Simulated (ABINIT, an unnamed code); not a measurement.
# TePb (Fm-3m): G0W0 with ABINIT, start to end

How does a plane-wave GW calculation on TePb (Fm-3m) run from the first input to the gap?

Calculated with ABINIT 10.8.3; PBE and many-body steps on it, plane waves.

**Experimental background.**

- Gap 0.19 eV: direct gap at L; earlier experiment (Expt. column of Table 1); 4 K; bulk crystal (literature value) (quoted in “Electronic band structure of epitaxial PbTe (111) thin films observed by angle-resolved photoemission spectroscopy”, 2017, arxiv:1704.07516).

- Gap 0.32 eV: direct gap at L; earlier experiment (Expt. column of Table 1); 300 K; bulk crystal (literature value) (quoted in “Electronic band structure of epitaxial PbTe (111) thin films observed by angle-resolved photoemission spectroscopy”, 2017, arxiv:1704.07516).

- Gap 0.37 eV: thermally activated gap from Seebeck maximum; Seebeck coefficient maximum; bulk crystal (Bridgman-grown p-type crystal, maximum near 450-500 K) (“Site-Specific Contributions to the Band Inversion in a Topological Crystalline Insulator”, 2015, arxiv:1506.06328).

### 1. The structure

It takes space group Fm-3m (No. 225, cubic). Conventional cell: a = 6.462 Å, b = 6.462 Å, c = 6.462 Å, α = 90.00°, β = 90.00°, γ = 90.00°. Nearest to Te lie 6 Pb at 3.23 Å. Nearest to Pb lie 6 Te at 3.23 Å. Farther neighbours and most contacts between anions are not listed.

The cell and positions come from the Crystallography Open Database and are kept as given unless a step says otherwise. Spin-orbit coupling is left out unless a step names it.

### 2. Ground state

This step: ABINIT 10.8.3; DFT, PBE, plane waves, norm-conserving pseudopotentials.

The ground-state density comes first.

Contents of run.abi:

```
acell 3*1.0 Angstrom
rprim 
  -0.000000000000 3.231000000000 3.231000000000
  3.231000000000 0.000000000000 3.231000000000
  3.231000000000 3.231000000000 0.000000000000
ntypat 2
znucl 52 82
natom 2
typat 1 2
xred 
  0.500000000000 0.500000000000 0.500000000000
  0.000000000000 0.000000000000 0.000000000000
pp_dirpath "pseudos"
pseudos "Te.upf, Pb.upf"
ecut 39
ngkpt 6 6 6
nshiftk 1
shiftk 0 0 0
kptopt 1
chksymbreak 0
nband 28
occopt 1
tolvrs 1e-10
nstep 60
prtwf 0
optforces 0
optstress 0
indata_prefix "in"
outdata_prefix "out"
tmpdata_prefix "tmp"
```

On the command line:

```
$ OMP_NUM_THREADS=1 mpirun -n 8 abinit run.abi > log
```

Numbers of over 12 decimals in the logs are rounded to 6 here.

Log:

```text
.Version 10.8.3 of ABINIT. v10.8.2 released Aug 2026.

 Symmetries : space group Fm -3 m (#225); Bravais cF (face-center cubic)
================================================================================
 Values of the parameters that define the memory need of the present run
     intxc =       0    ionmov =       0      iscf =       7    lmnmax =       8
     lnmax =       8     mgfft =      50  mpssoang =       4    mqgrid =    3001
     natom =       2  nloc_mem =       1    nspden =       1   nspinor =       1
    nsppol =       1      nsym =      48    n1xccc =    2501    ntypat =       2
    occopt =       1   xclevel =       2
-    mband =          28        mffmem =           1         mkmem =           2
       mpw =        5330          nfft =      125000          nkpt =          16
================================================================================
  Rough estimation (10% accuracy) of disk space for files :
================================================================================

--------------------------------------------------------------------------------
------------- Echo of variables that govern the present computation ------------
--------------------------------------------------------------------------------
 -outvars: echo values of preprocessed input variables --------
            acell      1.8897261259E+00  1.8897261259E+00  1.8897261259E+00 Bohr

      chksymbreak           0
             ecut      3.90000000E+01 Hartree
-          fftalg         312

              ixc     -101130
              kpt      0.00000000E+00  0.00000000E+00  0.00000000E+00
                       1.66666667E-01  0.00000000E+00  0.00000000E+00
                       3.33333333E-01  0.00000000E+00  0.00000000E+00
                       5.00000000E-01  0.00000000E+00  0.00000000E+00
                       1.66666667E-01  1.66666667E-01  0.00000000E+00
                       3.33333333E-01  1.66666667E-01  0.00000000E+00
                       5.00000000E-01  1.66666667E-01  0.00000000E+00
                      -3.33333333E-01  1.66666667E-01  0.00000000E+00
                      -1.66666667E-01  1.66666667E-01  0.00000000E+00
   [... 5 further rows ...]
                      -3.33333333E-01  3.33333333E-01  1.66666667E-01
                      -3.33333333E-01  5.00000000E-01  1.66666667E-01
         kptrlatt        6    0    0      0    6    0      0    0    6
          kptrlen      5.18086259E+01
P           mkmem           2
            natom           2
            nband          28
            ngfft          50      50      50
             nkpt          16
            nstep          60
             nsym          48
           ntypat           2
              occ      2.000000  2.000000  2.000000  2.000000  2.000000  2.000000
                       2.000000  2.000000  2.000000  2.000000  2.000000  2.000000
                       2.000000  2.000000  2.000000  2.000000  2.000000  2.000000
                       2.000000  2.000000  2.000000  2.000000  2.000000  0.000000
                       0.000000  0.000000  0.000000  0.000000
        optforces           0
        optstress           0
            prtwf           0
            rprim     -0.0000000000E+00  3.2310000000E+00  3.2310000000E+00
[...]
spgroup         225

           tolvrs      1.00000000E-10

             xred      5.0000000000E-01  5.0000000000E-01  5.0000000000E-01
[...]
znucl       52.00000   82.00000

================================================================================

 chkinp: Checking input parameters for consistency.

================================================================================
== DATASET  1 ==================================================================
-   mpi_nproc: 8, omp_nthreads: 1 (-1 if OMP is not activated)

--- !DatasetInfo
iteration_state: {dtset: 1, }
dimensions: {natom: 2, nkpt: 16, mband: 28, nsppol: 1, nspinor: 1, nspden: 1, mpw: 5330, }
cutoff_energies: {ecut:  39.0, pawecutdg:  -1.0, }
electrons: {nelect:   4.60000000E+01, charge:   0.00000000E+00, occopt:   1.00000000E+00, tsmear:   1.00000000E-02, }

 Real(R)+Recip(G) space primitive vectors, cartesian coordinates (Bohr,Bohr^-1):
 R(1)=  0.0000000  6.1057051  6.1057051  G(1)= -0.0818906  0.0818906  0.0818906
 R(2)=  6.1057051  0.0000000  6.1057051  G(2)=  0.0818906 -0.0818906  0.0818906
 R(3)=  6.1057051  6.1057051  0.0000000  G(3)=  0.0818906  0.0818906 -0.0818906
 Unit cell volume ucvol=  4.5523692E+02 bohr^3
 Angles (23,13,12)=  6.00000000E+01  6.00000000E+01  6.00000000E+01 degrees

 getcut: wavevector=  0.0000  0.0000  0.0000  ngfft=  50  50  50
         ecut(hartree)=     39.000   => boxcut(ratio)=   2.06061

--- Pseudopotential description ------------------------------------------------
- Te Generated using ONCVPSP code by D. R. Hamann
- 52.00000  24.00000  220131                  znucl, zion, pspdat
12 -101130 3 -1 1294                          pspcod,pspxc,lmax,lloc,mmax
     nproj     2     2     2     2
  pspatm : epsatm=   28.89495404
         --- l  ekb(1:nproj) -->
[...]
pspatm: atomic psp has been read  and splines computed

- Pb Generated using ONCVPSP code by D. R. Hamann
- 82.00000  22.00000  220131                  znucl, zion, pspdat
12 -101130 3 -1 1692                          pspcod,pspxc,lmax,lloc,mmax
     nproj     2     2     2     1
  pspatm : epsatm=   27.21822286
         --- l  ekb(1:nproj) -->
[...]
2    3.424574    0.432546
             3    9.337611
 pspatm: atomic psp has been read  and splines computed

   2.58120614E+03                                ecore*ucvol(ha*bohr**3)
--------------------------------------------------------------------------------

_setup2: Arith. and geom. avg. npw (full set) are    5295.940    5295.913

================================================================================

--- !BeginCycle
iteration_state: {dtset: 1, }
solver: {iscf: 7, nstep: 60, nline: 4, wfoptalg: 0, }
tolerances: {tolvrs: 1.00E-10, }

     iter   Etot(hartree)      deltaE(h)  residm     vres2
 ETOT  1  -489.75513023802    -4.898E+02 4.680E-01 1.026E+02
 ETOT  2  -490.29503621248    -5.399E-01 8.011E-03 3.748E+01
 ETOT  3  -490.30286741248    -7.831E-03 6.513E-04 6.436E-01
 ETOT  4  -490.30296971567    -1.023E-04 2.987E-04 2.769E-02
 ETOT  5  -490.30296999986    -2.842E-07 1.499E-02 8.759E-03
 ETOT  6  -490.30297107644    -1.077E-06 1.814E-03 2.851E-04
 ETOT  7  -490.30297110890    -3.246E-08 2.783E-04 3.583E-06
 ETOT  8  -490.30297110969    -7.925E-10 1.361E-05 2.931E-07
 ETOT  9  -490.30297110977    -7.361E-11 4.248E-06 1.094E-08
 ETOT 10  -490.30297110976     9.777E-12 3.589E-06 6.541E-12

 At SCF step   10       vres2   =  6.54E-12 < tolvrs=  1.00E-10 =>converged.

--- !ResultsGS
iteration_state: {dtset: 1, }
comment   : Summary of ground state results
lattice_vectors:
- [ -0.0000000,   6.1057051,   6.1057051, ]
- [  6.1057051,   0.0000000,   6.1057051, ]
- [  6.1057051,   6.1057051,   0.0000000, ]
lattice_lengths: [   8.63477,    8.63477,    8.63477, ]
lattice_angles: [ 60.000,  60.000,  60.000, ] # degrees, (23, 13, 12)
lattice_volume:   4.5523692E+02
convergence: {deltae:  9.777E-12, res2:  6.541E-12, residm:  3.589E-06, diffor:  0.000E+00, }
etotal    :  -4.90302971E+02
entropy   :   0.00000000E+00
fermie    :   2.65657788E-01
cartesian_stress_tensor: null
pressure_GPa: null
xred      :
- [  5.0000E-01,   5.0000E-01,   5.0000E-01, Te]
- [  0.0000E+00,   0.0000E+00,   0.0000E+00, Pb]
cartesian_forces: null
force_length_stats: {min: null, max: null, mean: null, }

 Integrated electronic density in atomic spheres:
 ------------------------------------------------
 Atom  Sphere_radius  Integrated_density
    1        2.00000         19.93984707
    2        2.00000         18.01506002
================================================================================

 ----iterations are completed or convergence reached----

 Mean square residual over all n,k,spin=   17.908E-09; max=  35.893E-07
 reduced coordinates (array xred) for    2 atoms
       0.500000000000      0.500000000000      0.500000000000
       0.000000000000      0.000000000000      0.000000000000
 rms dE/dt=  0.0000E+00; max dE/dt=  0.0000E+00; dE/dt below (all hartree)
    1       0.000000000000      0.000000000000      0.000000000000
    2       0.000000000000      0.000000000000      0.000000000000

 cartesian coordinates (angstrom) at end:
    1      3.231000     3.231000     3.231000
    2      0.000000     0.000000     0.000000
 length scales=  1.889726125908  1.889726125908  1.889726125908 bohr
              =  1.000000000000  1.000000000000  1.000000000000 angstroms
 prteigrs : about to open file out_EIG
 Fermi (or HOMO) energy (hartree) =   0.26566   Average Vxc (hartree)=  -0.36111
 Eigenvalues (hartree) for nkpt=  16  k points:
 kpt#   1, nband= 28, wtk=  0.00463, kpt=  0.0000  0.0000  0.0000 (reduced coord)
  -5.57534   -4.86605   -3.73818   -3.73818   -3.73818   -2.72304   -2.72304   -2.72304
  -1.06294   -1.06294   -1.06272   -1.06272   -1.06272   -0.34908   -0.34908   -0.34878
  -0.34878   -0.34878   -0.17603    0.05977    0.21621    0.21621    0.21621    0.41558
   0.41558    0.41558    0.47988    0.47988
 prteigrs : prtvol=0 or 1, do not print more k-points.

--- !EnergyTerms
iteration_state     : {dtset: 1, }
comment             : Components of total free energy in Hartree
kinetic             :  1.53508955468973E+02
hartree             :  1.59465928395627E+02
xc                  : -7.01572334167296E+01
Ewald energy        : -2.46110466109424E+02
psp_core            :  5.67002818078489E+00
local_psp           : -4.92244295250950E+02
non_local_psp       : -4.35888378038190E-01
total_energy        : -4.90302971109756E+02
total_energy_eV     : -1.33418235244196E+04
band_energy         : -7.29033197499027E+01

== END DATASET(S) ==============================================================
================================================================================

 -outvars: echo values of variables after computation  --------
           etotal     -4.9030297111E+02
            nband          28
             nkpt          16
          spgroup         225
 [... the other variables as echoed above ...]

 Calculation completed.
```

Run time: 14 s. Hardware: 8 MPI ranks of Intel Xeon Platinum 8488C (Sapphire Rapids), shared host; peak memory 0.77 GiB; 1.8 min of CPU time.

Numbers from this step:

```yaml
total_energy: -13341.8235 eV
gap: 0.7388 eV
k_of_the_valence_top: 0.5, 0, 0
k_of_the_conduction_bottom: 0.5, 0, 0
least_direct_gap: 0.7388 eV
```

The gap is direct, at (0.500, 0.000, 0.000).

(Continued in part 2 of 3.)

[Paths, hosts, dates, memory and timing lines, banners, echoed tables and standing remarks are left out of the program output.]

[Logs are printed without paths, hosts, clocks, repeated set-up lines and the standing remarks that a program may print on its own settings, such as how far it seeks lower states.]

[Runs of the session that timed out or met a known fault of the program may be left out.]

[Hosts, paths, dates, database ids (printed as entryN), source tags and the programs' standing remarks are cut or masked in the printed files.]

[G0W0 gaps are taken among the corrected bands and points alone; a level outside them can change the order at an edge.]

[Where the unnamed code stands beside ABINIT at settings called matched, ABINIT's density can come from a denser mesh and the files from another edition; pairs whose starting gaps differed by over 0.03 eV were left out, so agreement reads better than it is.]
